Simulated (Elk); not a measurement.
# NaFeO2: which magnetic order is lowest

Does NaFeO2 prefer parallel or opposed moments, or none?

Method: PBE with U = 4.50 eV on Fe d; all-electron APW+lo, Dirac cores, scalar-relativistic bands, in Elk 11.2.3 (patched build).

Most raw output is cut from this account.

The database entry behind the starting cell differs from later determinations by our own check (an axis about 1.0 % short against later determinations), so it need not match the best structure at ambient conditions.

### 1. The structure

It takes space group R-3m (No. 166, trigonal). The conventional cell has a = 3.019 Å, b = 3.019 Å, c = 15.934 Å, α = 90.00°, β = 90.00°, γ = 120.00°. Nearest to Na lie 6 O at 2.49 Å. Fe has 6 O at 1.95 Å nearest. Nearest to O lie 3 Fe at 1.95 Å and 3 Na at 2.49 Å. Farther neighbours and most contacts between anions are not listed.

### 2. Order 1, typed as ferro +

Parallel moments need no larger cell; this start tests for a ferromagnetic state only. A Hubbard term is added for the open shell, at a value in common use.

Moments are seeded by fields in the spheres (the last three columns under atoms), set against the wanted direction and reduced each loop.

elk.in reads:

```
tasks
  0
  33
  73

xctype
  20

rgkmax
  7.0

nempty
  8

swidth
  0.001837

reducebf
  0.6

epsengy
  1e-05

maxscl
  100

lmaxi
  3

spinpol
  .true.

sppath
  './'

avec
  2.85229378949 1.64677258704 10.03700906533
  -2.85229378949 1.64677258704 10.03700906533
  0.00000000000 -3.29354517426 10.03700906533

atoms
  3
  'Na.in'
  1
  0.0000000000 0.0000000000 0.0000000000   0.000000 0.000000 0.000000
  'Fe.in'
  1
  0.5000000000 0.5000000000 0.5000000000   0.000000 0.000000 -0.400000
  'O.in'
  2
  0.7780000000 0.7780000000 0.7780000000   0.000000 0.000000 0.000000
  0.2220000000 0.2220000000 0.2220000000   0.000000 0.000000 0.000000

ngridk
  10 10 10

dft+u
  1 1
  2 2 0.165372 0.000000

plot3d
  0 0 0
  1 0 0
  0 1 0
  0 0 1
  28 28 28
```

Started as:

```sh
OMP_NUM_THREADS=8 elk
```

Wall time 3.6 min (8 threads of Arm Neoverse V1, shared host); peak memory 0.64 GiB; 27 min of CPU time.

Spin moment in the muffin-tin sphere by atom:

```csv
atom,spin moment in the muffin-tin sphere (μB)
Na1,0.01
Fe2,4.20
O3,0.27
O4,0.27
```

Numbers from this step:

```yaml
density_of_states_at_the_fermi_level: 8.53e-7 states/eV/cell
moment_between_the_spheres: 0.2408 μB
magnetization: 5.000 μB
final_state: ferromagnetic
```

After 24 cycles the largest moment stands at 4.20 μB.

### 3. Start 2: antiferro q=(0,0,1/2) +-

Another pattern of signs weighs the neighbour shells otherwise.

The cell is doubled to 8 atoms to hold this order. Its mesh is chosen so that both cells sample the same points.

elk.in reads:

```
tasks
  0

xctype
  20

rgkmax
  7.0

nempty
  8

swidth
  0.001837

reducebf
  0.6

epsengy
  1e-05

maxscl
  100

lmaxi
  3

spinpol
  .true.

sppath
  './'

avec
  2.85229378949 1.64677258704 10.03700906533
  -2.85229378949 1.64677258704 10.03700906533
  0.00000000000 -6.58709034853 20.07401813066

atoms
  3
  'Na.in'
  2
  0.0000000000 0.0000000000 0.0000000000   0.000000 0.000000 0.000000
  0.0000000000 0.0000000000 0.5000000000   0.000000 0.000000 0.000000
  'Fe.in'
  2
  0.5000000000 0.5000000000 0.2500000000   0.000000 0.000000 -0.400000
  0.5000000000 0.5000000000 0.7500000000   0.000000 0.000000 0.400000
  'O.in'
  4
  0.7780000000 0.7780000000 0.3890000000   0.000000 0.000000 0.000000
  0.7780000000 0.7780000000 0.8890000000   0.000000 0.000000 0.000000
  0.2220000000 0.2220000000 0.1110000000   0.000000 0.000000 0.000000
  0.2220000000 0.2220000000 0.6110000000   0.000000 0.000000 0.000000

ngridk
  10 10 5

dft+u
  1 1
  2 2 0.165372 0.000000
```

Started as:

```sh
OMP_NUM_THREADS=8 elk
```

Elapsed: 27 min, on 8 threads; peak memory 1.1 GiB; 3.2 h of CPU time.

Spin moment in the muffin-tin sphere by atom:

```csv
atom,spin moment in the muffin-tin sphere (μB)
Na1,0.00
Na2,0.00
Fe3,4.13
Fe4,-4.13
O5,0.08
O6,-0.08
O7,0.08
O8,-0.08
```

This step gave:

- density of states at the Fermi level: 1.11e-7 states/eV/cell
- moment between the spheres: 0 μB
- magnetization: 0 μB
- final state: antiferromagnetic

It lies 104 meV a seeded atom under the first start, and its largest moment is 4.13 μB against 4.20 μB.

### 4. Run 3 (no spin polarisation)

This run holds no moments, which gives a state to set the others against.

elk.in reads:

```
tasks
  0

xctype
  20

rgkmax
  7.0

nempty
  8

swidth
  0.001837

epsengy
  1e-05

maxscl
  100

lmaxi
  3

sppath
  './'

avec
  2.85229378949 1.64677258704 10.03700906533
  -2.85229378949 1.64677258704 10.03700906533
  0.00000000000 -3.29354517426 10.03700906533

atoms
  3
  'Na.in'
  1
  0.0000000000 0.0000000000 0.0000000000   0.000000 0.000000 0.000000
  'Fe.in'
  1
  0.5000000000 0.5000000000 0.5000000000   0.000000 0.000000 0.000000
  'O.in'
  2
  0.7780000000 0.7780000000 0.7780000000   0.000000 0.000000 0.000000
  0.2220000000 0.2220000000 0.2220000000   0.000000 0.000000 0.000000

ngridk
  10 10 10

dft+u
  1 1
  2 2 0.165372 0.000000
```

Started as:

```sh
OMP_NUM_THREADS=8 elk
```

Elapsed: 83 s, on 8 threads; peak memory 0.39 GiB.

Numbers from this step:

```yaml
density_of_states_at_the_fermi_level: 1.854 states/eV/cell
final_state: non-magnetic (no spin polarisation)
```

It lies 1497 meV a seeded atom over the first start.

### 5. Energies of the orders

These are free energies at a smearing of 0.05 eV, so its entropy term is in the differences. They are divided by the number of seeded atoms, so that cells of unlike size compare. Wavevectors q in the names are fractions of the reciprocal vectors of the first run's cell.

Orders:

```csv
start,final state,typed order kept,energy over the lowest (meV a seeded atom),largest sphere moment (μB),net moment (μB a primitive cell),DOS at the Fermi level (states/eV a primitive cell),mesh matched,CPU time (s)
ferro +,ferromagnetic,yes,104.4,4.205,5,0,yes,1613
"antiferro q=(0,0,1/2) +-",antiferromagnetic,yes,0,4.132,0,0,yes,11642
no spin polarisation,non-magnetic,-,1601,0,0,1.854,yes,619.5
```

### 6. What came out

```yaml
lowest_state_found: antiferromagnetic (typed antiferro q=(0,0,1/2) +-)
largest_site_moment: 4.13 μB
next_state: ferromagnetic, 104 meV a seeded atom higher
run_without_spin_seeds_over_the_lowest: 1601 meV a seeded atom
```

The lowest state found is antiferromagnetic, reached from the start antiferro q=(0,0,1/2) +-, with moments up to 4.13 μB. The next state costs 104 meV a seeded atom. Under a U a spinless open shell is left with part-filled orbitals, which the U penalises, so its energy is no clean measure of what the moments gain. This is the lowest of 3 finished starts, no proof of the ground state. With a GGA and lmaxo under 10 this build's totals carry angular errors that reach some ten meV an atom in oxides, so smaller differences are in doubt.

[Logs and program files are shortened in this print: banners, set-up blocks, solver, clock and traceback lines can be left out without a mark of their own.]

[Logs are printed without paths, hosts, clocks, repeated set-up lines and the standing remarks that a program may print on its own settings, such as how far it seeks lower states.]

[Hosts, paths, dates, database ids (printed as entryN), source tags and the programs' standing remarks are cut or masked in the printed files.]

[Where a cell is said to come from a database of computed structures, the database is the Materials Project.]
